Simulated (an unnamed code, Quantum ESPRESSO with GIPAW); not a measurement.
## Al2O3: relaxing the structure ahead of an NMR calculation

Shieldings are sensitive to bond lengths. How much do they change when the atoms of Al2O3 are relaxed?

Method: DFT, PBEsol, plane-wave PAW, default files, scalar-relativistic, relaxation, in the unnamed code.

## (1) Starting point

Symmetry: Pnnm, No. 58, orthorhombic system. The conventional cell has a = 4.614 Å, b = 9.563 Å, c = 3.120 Å, α = 90.00°, β = 90.00°, γ = 90.00°. Nearest to Al lie 4 O at 1.68 to 1.82 Å. O has 2 Al at 1.68 Å nearest. O has 3 Al at 1.82 Å nearest. Farther neighbours and most contacts between anions are not listed.

The unnamed code does the relaxation; the shieldings come from Quantum ESPRESSO with GIPAW.

## (2) A first single point

A self-consistent run at fixed geometry supplies the density and the potential.

The input, input.yaml:

```yaml
crystal:
  lattice:
    - [4.613777, 0.0, 0.0]
    - [0.0, 9.563279, 0.0]
    - [0.0, 0.0, 3.119862]
  atoms:
    - { symbol: Al, position: [0.982975, 0.824573, 0.0] }
    - { symbol: Al, position: [0.017025, 0.175427, 0.0] }
    - { symbol: Al, position: [0.482975, 0.675427, 0.5] }
    - { symbol: Al, position: [0.517025, 0.324573, 0.5] }
    - { symbol: O, position: [0.5, 0.5, 0.5] }
    - { symbol: O, position: [0.123635, 0.75305, 0.5] }
    - { symbol: O, position: [0.376365, 0.25305, 0.0] }
    - { symbol: O, position: [0.623635, 0.74695, 0.0] }
    - { symbol: O, position: [0.0, 0.0, 0.0] }
    - { symbol: O, position: [0.876365, 0.24695, 0.5] }
kpoints:
  mp_grid: { grid: [4, 2, 6] }
scf:
  occupations: { method: fermi_dirac, width: 0.02 }
hamiltonian:
  xc: pbesol
output:
  forces: true
  stress: true
  efg: { quadrupole_moments_barn: { Al: 0.1466, O: -0.02558 } }
```

Run with:

```sh
$ dft run input.yaml --threads 4 --pin off --max-ram 8192MiB --backend cpu --events-out ev --progress --plain --runs-dir out
```

Numbers of over 12 decimals in the logs are rounded to 6 here.

The program printed:

```text
Engine: dft, aarch64-unknown-linux-gnu
Pseudopotentials: kind: paw
Pseudopotential: Al, paw, valence charge 3, recommended cutoff 420 eV (normal), Al.paw
Pseudopotential: O, paw, valence charge 6, recommended cutoff 420 eV (normal), O.paw
Functional definition: PBEsol
  exchange = pbesol_x
  correlation = pbesol_c
Crystal: 10 atoms, lattice volume = 137.657 Å³
Basis set: ecut = 420 eV, 2707 PW (Γ), exchange–correlation on 64×128×48 points (8 copies of the dense FFT grid, shifted against one another)
Bands: 34, of which v1, the nominal top of the filled ones, is band 24 counted from 1 (23 counted from 0)
Symmetry: 8 space group operations
Space group: Pnnm (ITA 58), of the structure as read, at distance tolerance 5.2e-5 Å
k-points: 24 of 48
Non-local potential: Al, projectors of the file, l = 0: 2, l = 1: 2, l = 2: 1
Non-local potential: O, projectors of the file, l = 0: 2, l = 1: 2, l = 2: 1
PAW form: soft (Blöchl's): semilocal exchange-correlation on the pseudo side does not see the compensation charge
PAW frozen core: Al, regenerated for the run's functional, and the local potential with it (the file was generated under x = pbe(κ = 0.804, μ = 0.219515), c = pbe(β = 0.066725))
PAW frozen core: O, regenerated for the run's functional, and the local potential with it (the file was generated under x = pbe(κ = 0.804, μ = 0.219515), c = pbe(β = 0.066725))
PAW one-centre angular grid: Al, 110 points (default); XC on 64 Gauss nodes
PAW one-centre angular grid: O, 110 points (default); XC on 64 Gauss nodes
Initial density: superposition of atomic densities (neutral atoms: chi_scale 0, normalization atom), corrected by the library's trained network
Initial wavefunctions: pseudopotential atomic-orbital guess
Functional: x = pbesol(κ = 0.804, μ = 0.123457), c = pbesol(β = 0.046)
SCF iter   1: F=—  HF=-5477.029270 eV  |F-HF|=—  |Δ(HF+E_count)|=         —  Δρ=1.15e-2  dr2=1.50e-1  ethr=1.77e-3  ⟨swp⟩=6.9  Hψ=4208  notcnv=0  defer=2
preconditioner: auto → Resta (q_TF=auto, 2.289 Å⁻¹)  ε∞=3.2  [insulator: Δε(μ)=3.324 eV  Ē_g=14.923 eV  σ=0.020 eV  W_gap=1.00  n_scr=22 (ndim 8)  ℏωp=21.9 eV  f_vac=0.149  D(μ)=0.00/eV (n_scr^D=0)  ε∞_Penn≈3.2]
SCF iter   2: F=—  HF=-5476.985719 eV  |F-HF|=—  |Δ(HF+E_count)|=   4.36e-2  Δρ=2.15e-3  dr2=2.97e-3  ethr=3.13e-4  ⟨swp⟩=2.4  Hψ=1619  notcnv=0  defer=70
SCF iter   3: F=—  HF=-5476.985647 eV  |F-HF|=—  |Δ(HF+E_count)|=   7.21e-5  Δρ=8.48e-4  dr2=8.96e-4  ethr=6.19e-6  ⟨swp⟩=2.0  Hψ=1353  notcnv=0  defer=22
automatic band count: iteration 3 solves 32 bands in place of 34: the levels show a gap, and the empty bands left out lie too high to hold charge; the band table lists the bands solved (type scf.n_extra_bands for more)
SCF iter   4: F=—  HF=-5476.986418 eV  |F-HF|=—  |Δ(HF+E_count)|=   7.71e-4  Δρ=5.43e-4  dr2=3.70e-4  ethr=1.87e-6  ⟨swp⟩=2.5  Hψ=1385  notcnv=0  defer=22
SCF iter   5: F=—  HF=-5476.986501 eV  |F-HF|=—  |Δ(HF+E_count)|=   8.28e-5  Δρ=9.03e-5  dr2=2.25e-5  ethr=7.70e-7  ⟨swp⟩=2.3  Hψ=1295  notcnv=0  defer=22
SCF iter   6: F=—  HF=-5476.985921 eV  |F-HF|=—  |Δ(HF+E_count)|=   5.80e-4  Δρ=4.48e-5  dr2=1.73e-6  ethr=4.69e-8  ⟨swp⟩=2.0  Hψ=1347  notcnv=0  defer=22
SCF iter   7: F=-5476.985922 eV  HF=-5476.985922 eV  |F-HF|=8.93e-8  |Δ(HF+E_count)|=   9.89e-7  Δρ=5.20e-6  dr2=5.02e-8  ethr=2.08e-10  ⟨swp⟩=3.1  Hψ=3179  notcnv=0
SCF 1 converged in 7 iterations: F = -5476.985922 eV  dr2 = 5.02e-8
[...]
SCF converged after 7 iterations
Free energy (F): -5476.985922 eV
Harris-Foulkes:  -5476.985922 eV  (|F-HF|=8.93e-8)
Internal energy: -5476.985922 eV  (E = F + TS)
E sigma→0 (E₀):  -5476.985922 eV
Fermi energy:    4.466599 eV
--- Per-component energies (eV) ---
  E_band       = -192.956039
  E_kinetic    = 1161.633485
  E_local      = -3044.201496  (includes V_loc(G=0)·N_el)
  E_nonlocal   = 329.692662
  E_hartree    = 1137.606855
  E_xc         = -597.866355
  E_vxc        = -681.445292  (∫ρ·V_xc dr)
  E_paw        = -2737.756438  (= ΣΔE_a)
  E_vpaw       = -233.862911  (= ΣTr[D̂ρ^β])
  E_aug_tail   = 0.015037  (compensation charges beyond the density's cutoff)
  E_ewald      = -1726.397955
  E_core_change = 0.288284  (= ΣΔE_core)
  E_smearing   = -0.000000  (= −TS)
  E_closure    = -0.000000  (closes the sum)
  Σ components = -5476.985922   (vs F -5476.985922, Δ=0.00e0)
--- Forces (eV/Å), atoms counted from 1 ---
  atom   1  Al    -0.04598067    -0.02348564     0.00000000
  atom   2  Al     0.04598067     0.02348564     0.00000000
  atom   3  Al    -0.04598067     0.02348564     0.00000000
  atom   4  Al     0.04598067    -0.02348564     0.00000000
  atom   5  O      0.00000000     0.00000000     0.00000000
  atom   6  O      0.15669723    -0.07300995     0.00000000
  atom   7  O     -0.15669723    -0.07300995     0.00000000
  atom   8  O      0.15669723     0.07300995     0.00000000
  atom   9  O     -0.00000000     0.00000000     0.00000000
  atom  10  O     -0.15669723     0.07300995     0.00000000
  max |Σ_I F_I| component: 1.39e-17 eV/Å
--- Stress (GPa, compression-positive) ---
       -1.162494       0.000000       0.000000
        0.000000      -0.862337       0.000000
        0.000000       0.000000      -5.749321
  P = ⅓ Tr σ = -2.5914 GPa (-25.914 kbar)
--- PAW observables at the nuclei: V_zz in 10²¹ V/m², potentials from the cell's mean, atoms counted from 1 ---
  atom   1  Al V_zz =    -3.433837   η = 0.5937   by run symmetry: allowed   C_q = -12.1722 MHz
            electrostatic potential = -1225.775995 V   contact ρ = none
  atom   2  Al V_zz =    -3.433837   η = 0.5937   by run symmetry: allowed   C_q = -12.1722 MHz
            electrostatic potential = -1225.775995 V   contact ρ = none
  atom   3  Al V_zz =    -3.433837   η = 0.5937   by run symmetry: allowed   C_q = -12.1722 MHz
            electrostatic potential = -1225.775995 V   contact ρ = none
  atom   4  Al V_zz =    -3.433837   η = 0.5937   by run symmetry: allowed   C_q = -12.1722 MHz
            electrostatic potential = -1225.775995 V   contact ρ = none
  atom   5  O  V_zz =    +5.301071   η = 0.3205   by run symmetry: allowed   C_q = -3.2788 MHz
            electrostatic potential = -619.994604 V   contact ρ = none
  atom   6  O  V_zz =    -6.246430   η = 0.2364   by run symmetry: allowed   C_q = +3.8636 MHz
            electrostatic potential = -618.151555 V   contact ρ = none
  atom   7  O  V_zz =    -6.246430   η = 0.2364   by run symmetry: allowed   C_q = +3.8636 MHz
            electrostatic potential = -618.151555 V   contact ρ = none
  atom   8  O  V_zz =    -6.246430   η = 0.2364   by run symmetry: allowed   C_q = +3.8636 MHz
            electrostatic potential = -618.151555 V   contact ρ = none
  atom   9  O  V_zz =    +5.301071   η = 0.3205   by run symmetry: allowed   C_q = -3.2788 MHz
            electrostatic potential = -619.994604 V   contact ρ = none
  atom  10  O  V_zz =    -6.246430   η = 0.2364   by run symmetry: allowed   C_q = +3.8636 MHz
            electrostatic potential = -618.151555 V   contact ρ = none
```

It took 1.5 s on 4 threads of Arm Neoverse V2, shared host; peak memory 0.47 GiB.

| Item | Value |
| --- | --- |
| free energy | -5476.9859 eV |
| Fermi energy | 4.467 eV |
| gap by band count | 3.428 eV |
| electrons | 48 |
| symmetry operations | 8 |
| pressure | -2.591 GPa |

The largest force, 0.17 eV/Å, shows that the atoms would still move at this level, mesh and basis. At -2.6 GPa the cell is away from the equilibrium volume of this level: left free, it would shrink.

## (3) Relaxing the atoms

The free atoms are relaxed at fixed cell.

Edit input.yaml of step 2 so:

```diff
@@ -17,10 +17,15 @@
 kpoints:
-  mp_grid: { grid: [4, 2, 6] }
+  mp_grid: { grid: [5, 3, 7] }
 scf:
-  occupations: { method: fermi_dirac, width: 0.02 }
+  occupations: { method: fixed }
 hamiltonian:
   xc: pbesol
+relax:
+  f_tol: 0.015
+  max_steps: 80
 output:
   forces: true
-  stress: true
-  efg: { quadrupole_moments_barn: { Al: 0.1466, O: -0.02558 } }
+  write_density: true
+  write_potential: true
+  elf: true
+  volumetric_format: npy
```

The program printed:

```text
[...]
Crystal: 10 atoms, lattice volume = 137.657 Å³
Basis set: ecut = 420 eV, 2707 PW (Γ), exchange–correlation on 64×128×48 points (8 copies of the dense FFT grid, shifted against one another)
Bands: 34, of which v1, the nominal top of the filled ones, is band 24 counted from 1 (23 counted from 0)
[... 1 set-up line as in the run before ...]
[...]
k-points: 24 of 105
[...]
SCF iter   1: F=—  HF=-5477.029670 eV  |F-HF|=—  |Δ(HF+E_count)|=         —  Δρ=1.15e-2  dr2=1.51e-1  ethr=1.77e-3  ⟨swp⟩=5.1  Hψ=3328  notcnv=0  defer=188
[...]
SCF iter   6: F=-5476.986259 eV  HF=-5476.986258 eV  |F-HF|=2.89e-7  |Δ(HF+E_count)|=   7.90e-5  Δρ=4.35e-5  dr2=1.64e-6  ethr=1.17e-8  ⟨swp⟩=11.2  Hψ=6583  notcnv=0
SCF 1 converged in 6 iterations: F = -5476.986259 eV  dr2 = 1.64e-6
  Residual-converged pass: ⟨swp⟩=1.0  Hψ=912  notcnv=0  max |occ|·‖R‖ = 6.9e-9 eV (tolerance 1.0e-8 eV)  dr2=1.64e-6  dr2_onsite=2.58e-7  max |Δocc| = 0.0e0
[...]
relax step   1: F+E_penalty+E_count = -5476.98625859 eV  Δ(F+E_penalty+E_count) = +0.000e0 eV  max|allowed force component| = 1.567e-1 eV/Å  Δτ_max = 0.0000 Å  (6 SCF iters, dr2 threshold 5.63e-6 eV, accepted)
[... from here on, the SCF cycles and remarks between the steps are left out ...]
relax step   2: F+E_penalty+E_count = -5477.00608232 eV  Δ(F+E_penalty+E_count) = -1.982e-2 eV  max|allowed force component| = 1.140e-1 eV/Å  Δτ_max = 0.0587 Å  (7 SCF iters, dr2 threshold 1.53e-6 eV, accepted)
relax step   3: F+E_penalty+E_count = -5477.03100975 eV  Δ(F+E_penalty+E_count) = -2.493e-2 eV  max|allowed force component| = 1.780e-1 eV/Å  Δτ_max = 0.1593 Å  (7 SCF iters, dr2 threshold 8.12e-7 eV, accepted)
relax step   4: F+E_penalty+E_count = -5477.00730363 eV  Δ(F+E_penalty+E_count) = +2.371e-2 eV  max|allowed force component| = 8.421e-1 eV/Å  Δτ_max = 0.1748 Å  (7 SCF iters, dr2 threshold 1.68e-5 eV, rejected (line search))
relax step   5: F+E_penalty+E_count = -5477.03998120 eV  Δ(F+E_penalty+E_count) = -8.971e-3 eV  max|allowed force component| = 2.655e-2 eV/Å  Δτ_max = 0.0874 Å  (8 SCF iters, accepted)
relax step   6: F+E_penalty+E_count = -5477.04511538 eV  Δ(F+E_penalty+E_count) = -5.134e-3 eV  max|allowed force component| = 6.213e-2 eV/Å  Δτ_max = 0.0975 Å  (8 SCF iters, accepted)
relax step   7: F+E_penalty+E_count = -5477.04758945 eV  Δ(F+E_penalty+E_count) = -2.474e-3 eV  max|allowed force component| = 1.530e-1 eV/Å  Δτ_max = 0.1464 Å  (7 SCF iters, dr2 threshold 2.41e-7 eV, accepted)
relax step   8: F+E_penalty+E_count = -5477.04867196 eV  Δ(F+E_penalty+E_count) = -1.083e-3 eV  max|allowed force component| = 2.992e-2 eV/Å  Δτ_max = 0.0293 Å  (5 SCF iters, dr2 threshold 2.34e-5 eV, accepted)
relax step   9: F+E_penalty+E_count = -5477.04867393 eV  Δ(F+E_penalty+E_count) = -1.971e-6 eV  max|allowed force component| = 2.906e-2 eV/Å  Δτ_max = 0.0000 Å  (4 SCF iters, accepted)
relax step  10: F+E_penalty+E_count = -5477.04877311 eV  Δ(F+E_penalty+E_count) = -9.918e-5 eV  max|allowed force component| = 2.362e-3 eV/Å  Δτ_max = 0.0113 Å  (6 SCF iters, accepted)
NSCF: frozen V_eff on 24 k-points
the band table was solved once a step of the walk had ended and its energy, with any forces and stress, was formed, with the checks that follow a solve (4824 applications of the Hamiltonian). They found nothing against the state; the energy, forces and stress were not computed again (output.eigenvalues in the input reference)
SCF converged after 6 iterations
Free energy (F): -5477.048773 eV
[...]
Internal energy: -5477.048773 eV  (E = F + TS)
E sigma→0 (E₀):  -5477.048773 eV
Fermi energy:    2.754544 eV
[...]
--- Forces (eV/Å), atoms counted from 1 ---
  atom   1  Al    -0.00091297     0.00236170     0.00000000
  atom   2  Al     0.00091297    -0.00236170     0.00000000
  atom   3  Al    -0.00091297    -0.00236170     0.00000000
  atom   4  Al     0.00091297     0.00236170     0.00000000
  atom   5  O      0.00000000     0.00000000     0.00000000
  atom   6  O      0.00109684    -0.00050407     0.00000000
  atom   7  O     -0.00109684    -0.00050407     0.00000000
  atom   8  O      0.00109684     0.00050407     0.00000000
  atom   9  O      0.00000000    -0.00000000     0.00000000
  atom  10  O     -0.00109684     0.00050407     0.00000000
  max |Σ_I F_I| component: 6.51e-19 eV/Å
--- Band table (eV; the first three rows and the last of 24) ---
  k-point 0: bands = [... 20 lower, 1.6550, 2.4150, 2.6785, 2.7545, 6.1377, 7.6317, 8.7925, 9.2708, ... 6 higher]
  k-point 1: bands = [... 20 lower, 1.7378, 2.3206, 2.3906, 2.4797, 6.8545, 8.1657, 9.3974, 9.5302, ... 6 higher]
  k-point 2: bands = [... 20 lower, 1.8007, 1.9135, 1.9670, 2.3040, 8.3394, 9.1525, 9.7822, 10.5495, ... 6 higher]
  k-point 23: bands = [... 20 lower, 1.4958, 1.5751, 2.0684, 2.1432, 9.9612, 9.9914, 10.5574, 10.7843, ... 6 higher]
--- Relaxed structure (10 steps of the walk, 9 accepted, 0 SCFs on fresh bases) ---
  F+E_penalty+E_count = -5477.04877311 eV   max|allowed force component| = 2.362e-3 eV/Å
  atoms:
    - { symbol: Al, position: [1.063789, 0.827714, 0.0] }
    - { symbol: Al, position: [-0.063789, 0.172286, 0.0] }
    - { symbol: Al, position: [0.563789, 0.672286, 0.5] }
    - { symbol: Al, position: [0.436211, 0.327714, 0.5] }
    - { symbol: O, position: [0.5, 0.5, 0.5] }
    - { symbol: O, position: [0.231602, 0.772050, 0.5] }
    - { symbol: O, position: [0.268398, 0.272050, 0.0] }
    - { symbol: O, position: [0.731602, 0.727950, 0.0] }
    - { symbol: O, position: [5.26382802282713e-19, 0, 0.0] }
    - { symbol: O, position: [0.768398, 0.227950, 0.5] }
```

The job ended after 13 s (4 threads; peak memory 0.48 GiB).

Relaxation path:

```tsv
step	energy less that of the first step (eV)	largest force component (eV/Å)
1	0.0000	0.1567
2	-0.0198	0.1140
3	-0.0448	0.1780
4	-0.0210	0.8421
5	-0.0537	0.0266
6	-0.0589	0.0621
7	-0.0613	0.1530
8	-0.0624	0.0299
9	-0.0624	0.0291
10	-0.0625	0.0024
```

Relaxation step 4 was tried and not accepted.

Forces are held to the 8 operations that the run works with; a distortion that breaks them can't arise in this run.

The atoms that moved most (Å):

```tsv
atom	dx	dy	dz	length
O6	0.498	0.182	0.000	0.530
O7	-0.498	0.182	0.000	0.530
O8	0.498	-0.182	0.000	0.530
O10	-0.498	-0.182	0.000	0.530
Al4	-0.373	0.030	0.000	0.374
Al3	0.373	-0.030	0.000	0.374
Al1	0.373	0.030	0.000	0.374
Al2	-0.373	-0.030	0.000	0.374
```

Final coordinates:

```cif
data_structure
_symmetry_space_group_name_H-M 'P 1'
_symmetry_Int_Tables_number 1
_cell_length_a 4.6138
_cell_length_b 9.5633
_cell_length_c 3.1199
_cell_angle_alpha 90.000
_cell_angle_beta 90.000
_cell_angle_gamma 90.000
_cell_volume 137.66
loop_
_atom_site_label
_atom_site_type_symbol
_atom_site_fract_x
_atom_site_fract_y
_atom_site_fract_z
_atom_site_occupancy
Al1 Al 0.06379 0.82771 0.00000 1
Al2 Al 0.93621 0.17229 0.00000 1
Al3 Al 0.56379 0.67229 0.50000 1
Al4 Al 0.43621 0.32771 0.50000 1
O5 O 0.50000 0.50000 0.50000 1
O6 O 0.23160 0.77205 0.50000 1
O7 O 0.26840 0.27205 0.00000 1
O8 O 0.73160 0.72795 0.00000 1
O9 O 0.00000 0.00000 0.00000 1
O10 O 0.76840 0.22795 0.50000 1
```

The relaxation ends 6.3 meV an atom lower, with a largest force component of 0.0024 eV/Å.

## (4) Shieldings on the relaxed structure

The current that a uniform magnetic field induces gives the shielding at each nucleus.

pw.x and gipaw.x (a patched development version of Quantum ESPRESSO), PBEsol, 55 Ry, mesh 5×3×7.

The input, nmr.in:

```
&inputgipaw
  job = 'nmr'
  prefix = 'x'
  tmp_dir = './tmp/'
  restart_mode = 'from_scratch'
  verbosity = 'low'
  q_gipaw = 0.01
  spline_ps = .true.
  conv_threshold = 1.0d-14
  use_nmr_macroscopic_shape = .false.
  pawproj(1) = .true.
  pawproj(2) = .true.
/
```

Run with:

```sh
$ mpirun -np 4 gipaw.x -in nmr.in > nmr.out
```

The program printed:

```text
[a note of our patched build left out]

     Parallelizing q-star over 1 images

     IMPORTANT: XC functional enforced from input :
     Exchange-correlation= PBESOL
                           (   1   4  10   8   0   0   0)
     Any further DFT definition will be discarded
     Please, verify this is what you really want

     Check: negative core charge=   -0.000002
     scalapack distributed-memory algorithm (size of sub-group:  2*  2 procs)
[...]
alpha_pv=     37.4000 eV

     spline_ps is .false., expect some extrapolation errors

     q-space interpolation up to    66.00 Rydberg

     GIPAW job: nmr
     NMR macroscopic correction: no
[...]
Computing the magnetic susceptibility     isolve=0    ethr=  0.1000E-13
     Starting from scratch
     k-point #    1 of    24      pool #  1
[...]
End of magnetic susceptibility calculation

     f-sum rule (1st term):
           -45.0693          0.0000          0.0000
             0.0000        -45.0668          0.0000
[...]
Atom  1  Al  pos: (  1.063789  1.715657  0.000000)  Total sigma:         484.09
[...]
Al      1    anisotropy:     61.52    eta:    0.3226
[...]
Atom  2  Al  pos: ( -0.063789  0.357109  0.000000)  Total sigma:         484.09
[...]
Atom  3  Al  pos: (  0.563789  1.393492  0.338103)  Total sigma:         484.09
[...]
Atom  4  Al  pos: (  0.436211  0.679274  0.338103)  Total sigma:         484.09
[...]
Atom  5  O   pos: (  0.500000  1.036383  0.338103)  Total sigma:         215.98
[...]
O       5    anisotropy:     64.97    eta:    0.8403
[...]
Atom  6  O   pos: (  0.231602  1.600279  0.338103)  Total sigma:         210.26
[...]
O       6    anisotropy:    -45.55    eta:    0.5931
[...]
Atom  7  O   pos: (  0.268398  0.563896  0.000000)  Total sigma:         210.26
[...]
Atom  8  O   pos: (  0.731602  1.508870  0.000000)  Total sigma:         210.26
[...]
Atom  9  O   pos: (  0.000000  0.000000  0.000000)  Total sigma:         215.98
[...]
Atom 10  O   pos: (  0.768398  0.472487  0.338103)  Total sigma:         210.26
[...]
```

Before and after:

```tsv
site	atom no.	mean bond before (Å)	after (Å)	σ_iso before (ppm)	after (ppm)
Al	1	1.785	1.780	485.4	484.1
O(1)	5	1.679	1.674	218.3	216.0
O(2)	6	1.821	1.816	207.3	210.3
```

## (5) Outcome

| Quantity | Value |
| --- | --- |
| σ_iso of Al | 484.1 ppm |
| σ_iso of O(1) | 216.0 ppm |
| σ_iso of O(2) | 210.3 ppm |

In words: The largest change of shielding is +3.0 ppm, on O(2). The largest move of an atom is 0.530 Å in the cell's frame. In PBE checks against another PAW code, field gradients made this way came out 2 to 6 % larger on O (three silicas and corundum) and 10 % smaller on Al (corundum alone). This build of gipaw.x prints that it is not audited and that its numbers are no references by themselves. The session's other runs are not shown; 1 of its 14 runs failed.

[Banner, clock, file and message-heading lines were taken out of the pw.x and gipaw.x logs.]

[Logs are printed without paths, hosts, clocks, repeated set-up lines and the standing remarks that a program may print on its own settings, such as how far it seeks lower states.]

[Hosts, paths, dates, database ids (printed as entryN), source tags and the programs' standing remarks are cut or masked in the printed files.]

[This study's Quantum ESPRESSO runs used a patched development version (8.0dev).]
